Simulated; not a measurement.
# Cd (P6_3/mmc): ballistic conductance, part 2 of 3

Is Cd (P6_3/mmc) a good ballistic conductor?

unnamed code; plane-wave DFT, PBE, PAW files; ballistic transport by layer matching (Landauer), zero bias.

So far, lead conductance per cell (G₀): step 3 (current along the normal of (001)) 0.620.

**4. Current along the normal of (100)**

The cell is set up so that its first two vectors span the (100) plane. A perfect crystal passes every channel, so the count of right-moving states at the Fermi level is the result.

System of this step: Cd. Symmetry: P6_3/mmc, No. 194, hexagonal system. The conventional cell has a = 2.979 Å, b = 2.979 Å, c = 5.618 Å, α = 90.00°, β = 90.00°, γ = 120.00°. Nearest to Cd lie 12 Cd at 2.98 to 3.29 Å. built on the (1 0 0) plane.

input.yaml

```yaml
crystal:
  lattice:
    - [2.97887, 0.0, 0.0]
    - [0.0, 5.61765, 0.0]
    - [0.0, 0.0, 5.1595541891]
  atoms:
    - { symbol: Cd, position: [0.5, 0.75, 0.1666666667] }
    - { symbol: Cd, position: [0.0, 0.25, 0.3333333333] }
    - { symbol: Cd, position: [0.0, 0.75, 0.6666666667] }
    - { symbol: Cd, position: [0.5, 0.25, 0.8333333333] }
hamiltonian:
  xc: pbe
scf:
  occupations: { method: fermi_dirac, width: 0.1 }
kpoints:
  mp_grid: { grid: [13, 7, 8] }
output:
  transmission:
    leads: [[0, 0]]
    kmesh: [28, 16]
    e_range: [-0.27, 0.27]
    de: 0.036
```

On the command line:

```sh
dft run input.yaml --threads 4 --pin off --max-ram 14336MiB --backend cpu --events-out ev --progress --plain --runs-dir out
```

Numbers of over 12 decimals in the logs are rounded to 6 here.

Output:

```text
[...]
Crystal: 4 atoms, lattice volume = 86.341 Å³
Basis set: ecut = 420 eV, 1675 PW (Γ)
Bands: 48, of which v1, the nominal top of the filled ones, is band 40 counted from 1 (39 counted from 0)
Symmetry: 16 space group operations
[...]
k-points: 140 of 728
[...]
SCF iter   1: F=—  HF=-33017.794714 eV  |F-HF|=—  |Δ(HF+E_count)|=         —  Δρ=7.62e-4  dr2=4.90e-4  ethr=1.77e-3  ⟨swp⟩=6.3  Hψ=22927  notcnv=0  defer=42
[...]
SCF iter   6: F=-33017.795774 eV  HF=-33017.795774 eV  |F-HF|=2.22e-9  |Δ(HF+E_count)|=   3.22e-8  Δρ=2.13e-6  dr2=4.21e-9  ethr=2.81e-11  ⟨swp⟩=4.6  Hψ=22557  notcnv=0
SCF 1 converged in 6 iterations: F = -33017.795774 eV  dr2 = 4.21e-9
[...]
transmission: 98 of 945 steps passed
transmission: 189 of 945 steps passed
[...]
transmission: 945 of 945 steps passed
SCF converged after 6 iterations
Free energy (F): -33017.795774 eV
[...]
Internal energy: -33017.765481 eV  (E = F + TS)
E sigma→0 (E₀):  -33017.780627 eV
Entropy (-TS):   -0.030293 eV (-7.573 meV/atom)
Fermi energy:    14.706546 eV
[...]
--- Band table (eV; the first three rows and the last of 140) ---
  k-point 0: bands = [... 36 lower, 6.5146, 11.6658, 11.6841, 12.3690, 12.8692, 16.6735, 17.7100, 17.8797, ... 4 higher]
  k-point 1: bands = [... 36 lower, 6.4710, 11.0334, 11.7402, 11.8203, 14.2885, 15.7836, 17.0396, 19.0961, ... 4 higher]
  k-point 2: bands = [... 36 lower, 6.3498, 9.6514, 11.9167, 12.2610, 14.3334, 15.9141, 16.4669, 20.9716, ... 4 higher]
  k-point 139: bands = [... 36 lower, 12.6382, 12.6382, 13.1584, 13.1584, 14.9257, 14.9257, 15.4098, 15.4098, ... 4 higher]
--- Transmission ---
  basis      : 143 plane waves across, 7 finite elements along
  points     : 135, standing for a mesh of 28 x 16
[...]
crystal 0  : Cd4, at the sites [0, 0], period 5.1596 Å: whole cells are its period
[...]
filled         : 38.1 meV under the level at which it is neutral
    channels       : 1.247768e0 a spin
[...]
slowest decay  : 0.0065 /Å at (0.2143, 0.3125)
```

Elapsed: 3.9 min, on 4 threads of Arm Neoverse V1, shared host; peak memory 0.62 GiB.

This step gave:

| Item | Value |
| --- | --- |
| free energy | -33017.7958 eV |
| energy at zero smearing | -33017.7806 eV |
| Fermi energy | 14.71 eV |
| cell area | 16.73 Å² |
| ballistic conductance of the lead | 5.89e14 S/m² |
| estimated errors of the lead's conductance | 0, 7.5, 2.7 % (band edges, k-mesh, distance from neutral) |
| lead conductance per cell | 1.272 G₀ |

Per spin. The open channels, zone mean, lead by energy, zero at the Fermi level:

```
energy (eV)  open channels, zone mean, lead
     -0.270                            1.49
     -0.234                            1.49
     -0.198                            1.47
     -0.162                            1.43
     -0.126                            1.38
     -0.090                            1.32
     -0.054                            1.32
     -0.018                            1.32
      0.018                            1.25
      0.054                            1.20
      0.090                            1.22
      0.126                            1.27
      0.162                            1.29
      0.198                            1.31
      0.234                            1.37
      0.270                            1.43
```

Open channels over k1 and k2. At -0.0180 eV from the Fermi level (the log's summary may quote the solved energy on the other side of it).

Values, 12 rows by 16 columns, each cell a mean:
```
0.00 0.29 1.71 2.00 1.14 0.00 0.00 0.00 0.00 0.00 0.00 0.00 2.00 2.00 1.14 0.00
0.00 0.57 1.71 2.00 1.57 0.14 0.00 0.00 0.00 0.00 0.00 0.57 2.00 2.00 1.21 0.21
0.64 1.07 2.14 2.00 2.00 0.29 0.00 0.00 0.00 0.00 0.00 1.14 2.00 2.21 1.50 1.29
0.71 1.00 2.25 1.89 2.25 2.46 1.14 1.00 1.00 1.00 1.57 2.57 2.14 2.14 1.57 1.00
1.79 1.07 2.21 2.07 3.00 3.00 2.29 1.43 1.00 1.86 2.71 3.00 2.79 2.07 1.57 1.29
2.00 2.43 2.71 2.57 3.00 3.00 3.00 2.71 2.50 2.93 3.00 3.00 3.00 2.43 2.64 2.21
1.89 1.11 2.25 2.32 3.00 3.00 2.64 1.64 1.00 2.29 2.86 3.00 2.89 2.25 1.57 1.43
1.00 1.00 2.21 1.79 2.50 2.64 1.29 1.00 1.00 1.00 1.86 2.71 2.29 2.00 1.57 1.00
0.75 1.11 2.29 2.00 2.00 0.79 0.25 0.25 0.25 0.25 0.32 1.46 2.00 2.29 1.57 1.43
0.00 0.71 1.71 2.00 1.79 0.21 0.00 0.00 0.00 0.00 0.00 0.86 2.00 2.00 1.25 0.32
0.00 0.29 1.71 2.00 1.14 0.00 0.00 0.00 0.00 0.00 0.00 0.00 2.00 2.00 1.14 0.00
0.00 0.07 1.50 2.00 1.14 0.00 0.00 0.00 0.00 0.00 0.00 0.00 2.00 2.00 0.71 0.00
```
Columns: k1 (b1) from -0.5 to 0.464; rows upwards: k2 (b2) from -0.5 to 0.438.

K parallel (0, 0); listed up to 1.5 Å⁻¹. Table of Im kz of the slowest decaying states by energy, zero at the Fermi level:

```
energy (eV)  decay 1 (Å⁻¹)  decay 2 (Å⁻¹)  decay 3 (Å⁻¹)  decay 4 (Å⁻¹)
     -0.270          0.921           1.01           1.13           1.18
     -0.234          0.920           1.01           1.13           1.19
     -0.198          0.920           1.00           1.13           1.19
     -0.162          0.919           1.00           1.12           1.19
     -0.126          0.918           1.00           1.12           1.19
     -0.090          0.918           1.00           1.12           1.19
     -0.054          0.917           1.00           1.12           1.19
     -0.018          0.916           1.00           1.12           1.19
      0.018         0.0150          0.915           1.00           1.12
      0.054         0.0235          0.914           1.00           1.12
      0.090         0.0291          0.914           1.00           1.12
      0.126         0.0333          0.913           1.00           1.12
      0.162         0.0366          0.912           1.00           1.12
      0.198         0.0393          0.911           1.00           1.11
      0.234         0.0415          0.910           1.00           1.11
      0.270         0.0432          0.909           1.00           1.11
```

The ballistic conductance of the lead is 5.9e14 S/m², 5.8 % under the 6.3e14 S/m² of the last finished run, within the error estimates, leads' steps apart, of 7.8 and 7.5 %.

**5. Current along the normal of (101)**

The cell is set up so that its first two vectors span the (101) plane. A perfect crystal passes every channel, so the count of right-moving states at the Fermi level is the result.

This run holds the same structure in another cell (a 2.979 → 6.359 Å, b 5.618 → 2.979 Å, β 90.0 → 113.9°, γ 90.0 → 76.5°).

input.yaml

```yaml
crystal:
  lattice:
    - [6.3585893089, 0.0, 0.0]
    - [0.6977700592, 2.8959943752, 0.0]
    - [-2.0933101776, 0.5043687857, 4.688780658]
  atoms:
    - { symbol: Cd, position: [0.75, 0.125, 0.2083333333] }
    - { symbol: Cd, position: [0.25, 0.375, 0.2916666667] }
    - { symbol: Cd, position: [0.75, 0.625, 0.7083333333] }
    - { symbol: Cd, position: [0.25, 0.875, 0.7916666667] }
hamiltonian:
  xc: pbe
scf:
  occupations: { method: fermi_dirac, width: 0.1 }
kpoints:
  mp_grid: { grid: [14, 14, 9] }
output:
  transmission:
    leads: [[0, 0]]
    kmesh: [28, 28]
    e_range: [-0.27, 0.27]
    de: 0.036
```

Output:

```text
Warning: crystal.symmetry: narrowed to the stabiliser of the k-point mesh — unitary ops 16 → 8; excluded 8 operations that carry a point of the 14×14×9 mesh (shift [0, 0, 0]) off the mesh (the run samples exactly the mesh kpoints.mp_grid names, as under crystal.symmetry.detect: false, and its converged state has the mesh's symmetry, not the crystal's; ε∞, the Born charges and the force constants of a linear response (`dielectric:` by the response, `phonons.method: dfpt`) are averaged over those of the crystal's operations that the state keeps within a tolerance, where `mesh_tensors`, `unaveraged_element` or `gamma_mean_max_change_ev_ang2` stands beside them; [rest of the remark cut]
[...]
Crystal: 4 atoms, lattice volume = 86.341 Å³
Basis set: ecut = 420 eV, 1679 PW (Γ)
Bands: 48, of which v1, the nominal top of the filled ones, is band 40 counted from 1 (39 counted from 0)
Symmetry: 8 space group operations
k-points: 477 of 1764
[...]
SCF iter   1: F=—  HF=-33017.780742 eV  |F-HF|=—  |Δ(HF+E_count)|=         —  Δρ=7.63e-4  dr2=4.97e-4  ethr=1.77e-3  ⟨swp⟩=6.3  Hψ=78124  notcnv=0  defer=168
[...]
SCF iter   6: F=-33017.781783 eV  HF=-33017.781783 eV  |F-HF|=1.81e-9  |Δ(HF+E_count)|=   3.23e-8  Δρ=1.99e-6  dr2=3.60e-9  ethr=2.74e-11  ⟨swp⟩=4.5  Hψ=76411  notcnv=0
SCF 1 converged in 6 iterations: F = -33017.781783 eV  dr2 = 3.60e-9
[...]
transmission: 132 of 1266 steps passed
transmission: 258 of 1266 steps passed
[...]
transmission: 1266 of 1266 steps passed
SCF converged after 6 iterations
Free energy (F): -33017.781783 eV
[...]
Internal energy: -33017.745528 eV  (E = F + TS)
E sigma→0 (E₀):  -33017.763656 eV
Entropy (-TS):   -0.036255 eV (-9.064 meV/atom)
Fermi energy:    14.736553 eV
[...]
--- Band table (eV; the first three rows and the last of 477) ---
  k-point 0: bands = [... 36 lower, 6.5040, 11.6661, 11.6843, 13.1674, 13.1674, 14.7965, 14.7965, 22.6806, ... 4 higher]
  k-point 1: bands = [... 36 lower, 6.4729, 11.1476, 12.1315, 12.3994, 12.6576, 15.4963, 15.9823, 21.8576, ... 4 higher]
  k-point 2: bands = [... 36 lower, 6.3819, 10.7216, 10.8120, 11.9089, 13.3149, 16.8054, 17.8052, 20.4067, ... 4 higher]
  k-point 476: bands = [... 36 lower, 7.5909, 8.1695, 10.2144, 11.3549, 16.3348, 16.3871, 19.9176, 22.0139, ... 4 higher]
--- Transmission ---
  basis      : 157 plane waves across, 6 finite elements along
  points     : 211, standing for a mesh of 28 x 28
[...]
crystal 0  : Cd4, at the sites [0, 0], period 4.6888 Å: whole cells are its period
[...]
filled         : 3.3 meV under the level at which it is neutral
    channels       : 1.427296e0 a spin
[...]
slowest decay  : 0.0087 /Å at (0.5000, 0.0714)
```

The job ended after 7.7 min (4 threads; peak memory 1.3 GiB; 28 min of CPU time).

This step gave:

```
free energy                                : -33017.7818 eV
energy at zero smearing                    : -33017.7637 eV
Fermi energy                               : 14.74 eV
cell area                                  : 18.41 Å²
ballistic conductance of the lead          : 6.19e14 S/m²
estimated errors of the lead's conductance : 0, 4.3, 0.2 % (band edges, k-mesh, distance from neutral)
lead conductance per cell                  : 1.470 G₀
```

Per spin. Table of open channels, zone mean, lead by energy, zero at the Fermi level:

```
energy (eV)  open channels, zone mean, lead
     -0.270                            1.69
     -0.234                            1.65
     -0.198                            1.65
     -0.162                            1.60
     -0.126                            1.58
     -0.090                            1.54
     -0.054                            1.54
     -0.018                            1.50
      0.018                            1.43
      0.054                            1.41
      0.090                            1.45
      0.126                            1.51
      0.162                            1.55
      0.198                            1.58
      0.234                            1.60
      0.270                            1.66
```

Open channels over k1 and k2. At -0.0180 eV from the Fermi level (the log's summary may quote the solved energy on the other side of it).

Ten even steps from '0' (0.00) to '9' (3.00), each cell a mean:
```
3333333333333336432222234453
3333333333333435531221135543
7777777777775875555665557767
7444444447776779999999966767
6666666666675799999999975666
6666666668888664666646889866
6666666467744333333333467746
6666634563333333333333336633
3453345333333333333333333633
1013143333333333333333333231
0000233333333333333333333000
0031333333333333333333340300
3336333333333333333333453342
5336533333333333333355435566
6636663333333333336664666666
6669977545555455779966666666
6666689989999898686666666666
6666569999999976566644444444
8868866666666689688888888888
3354432244234435333333333333
3354431111134633333333333333
5343333333333453333333333333
```
Columns: k1 (b1) from -0.5 to 0.464; rows upwards: k2 (b2) from -0.5 to 0.464.

K parallel (0, 0); listed up to 1.5 Å⁻¹. Table of Im kz of the slowest decaying states by energy, zero at the Fermi level:

```
energy (eV)  decay 1 (Å⁻¹)  decay 2 (Å⁻¹)  decay 3 (Å⁻¹)  decay 4 (Å⁻¹)
     -0.270         0.0551         0.0807           1.07           1.22
     -0.234         0.0527         0.0770           1.07           1.22
     -0.198           0.05         0.0730           1.07           1.21
     -0.162         0.0469         0.0684           1.07           1.21
     -0.126         0.0435         0.0633           1.07           1.21
     -0.090         0.0395         0.0574           1.07           1.21
     -0.054         0.0348         0.0506           1.07           1.21
     -0.018         0.0291         0.0422           1.07           1.21
      0.018         0.0216         0.0312           1.07           1.20
      0.054        0.00823         0.0118           1.06           1.20
      0.090           1.06           1.20           1.28           1.46
      0.126           1.06           1.20           1.28           1.46
      0.162           1.06           1.20           1.28           1.46
      0.198           1.06           1.19           1.28           1.46
      0.234           1.06           1.19           1.28           1.46
      0.270           1.06           1.19           1.28           1.46
```

The ballistic conductance of the lead is 6.2e14 S/m², 5.0 % over the 5.9e14 S/m² of the last finished run, within the error estimates, leads' steps apart, of 7.5 and 4.3 %.

**6. Sums over the Fermi surface**

This step: plane-wave DFT, PBE, PAW files; ballistic transport by layer matching (Landauer), zero bias; Drude sums at 300 K from the states by energy.

This step gave:

| Property | Result |
| --- | --- |
| neutral level | 0.01688 eV from the run's Fermi level |
| DOS at the Fermi level | 0.4658 states/eV a cell |
| DOS at the Fermi level per atom | 0.2329 states/eV an atom |
| plasma energies | 7.648, 7.648, 8.417 eV |
| r.m.s. Fermi speed | 1490213 m/s |
| resistivity × relaxation time, principal values | 6.91e-22, 8.37e-22, 8.37e-22 Ω m s |
| resistivity × relaxation time | 7.81e-22 Ω m s |

Conductivity over relaxation time, 300 K, Cartesian axes of the cell (S/(m s)):

```
1195379999999999868928                  16736                      0
                 16736 1195379999999999868928                    211
                     0                    211 1448019999999999868928
```

The density of states, thermal kernel of 300 K by energy, zero at the neutral level; read off at these points:

energy (eV), density of states, thermal kernel of 300 K (states/eV a cell) and a bar from the least value:
```
    -1.50      0.732 #####################
    -1.40      0.720 ####################
    -1.30      0.703 ###################
    -1.20      0.686 #################
    -1.10      0.669 ################
    -1.00      0.652 ###############
    -0.90      0.635 #############
    -0.80      0.617 ############
    -0.65      0.590 ##########
    -0.55      0.573 ########
    -0.45      0.555 #######
    -0.35      0.536 ######
    -0.25      0.518 ####
    -0.15      0.500 ###
    -0.05      0.476 #
     0.00      0.466 
     0.05      0.484 #
     0.15      0.575 #########
     0.25      0.625 #############
     0.35      0.659 ###############
     0.45      0.687 ##################
     0.55      0.713 ####################
     0.65      0.738 ######################
     0.80      0.780 #########################
     0.90      0.811 ###########################
     1.00      0.802 ###########################
     1.10      0.801 ###########################
     1.20      0.810 ###########################
     1.30      0.823 ############################
     1.40      0.843 ##############################
     1.50      0.844 ##############################
```

Table of squared plasma energy by chemical potential, zero at the neutral level:

```
chemical potential (eV)  xx = yy (eV²)  zz (eV²)
                  -1.50           88.8      75.2
                  -1.40           89.7      75.3
                  -1.35           89.9      75.3
                  -1.25           89.9      75.3
                  -1.20           89.7      75.3
                  -1.10           89.1      75.3
                  -1.00           88.3      75.1
                  -0.95           87.8      75.0
                  -0.85           86.5      74.8
                  -0.75           84.7      74.6
                  -0.70           83.4      74.4
                  -0.60           80.4      74.1
                  -0.55           78.8      73.9
                  -0.45           75.4      73.4
                  -0.35           71.9      72.9
                  -0.30           70.0      72.6
                  -0.20           66.2      72.0
                  -0.10           62.3      71.4
                  -0.05           60.3      71.0
                   0.00           58.5      70.9
                   0.05           57.2      70.9
                   0.10           56.7      71.4
                   0.20           58.1      73.5
                   0.30           61.4      76.7
                   0.35           63.5      78.5
                   0.45           68.4      82.5
                   0.55           74.2      86.9
                   0.60           77.3      89.2
                   0.70           83.9      93.9
                   0.75           87.4      96.3
                   0.85           94.8       101
                   0.95            103       105
                   1.00            107       107
                   1.10            116       111
                   1.20            125       115
                   1.25            129       117
                   1.35            138       121
                   1.40            141       123
                   1.50            146       127
```

The last column is rho x lambda for a spherical Fermi surface alone. Sharvin, by row:

```
   run  G per area (S/m²)  0.75 / (G per area) (Ω m²)
hkl001            6.25e14                    1.20e-15
hkl100            5.89e14                    1.27e-15
hkl101            6.19e14                    1.21e-15
```

[end of part 2 of 3]

[Logs are printed without paths, hosts, clocks, repeated set-up lines and the standing remarks that a program may print on its own settings, such as how far it seeks lower states.]

[Hosts, paths, dates, database ids (printed as entryN), source tags and the programs' standing remarks are cut or masked in the printed files.]
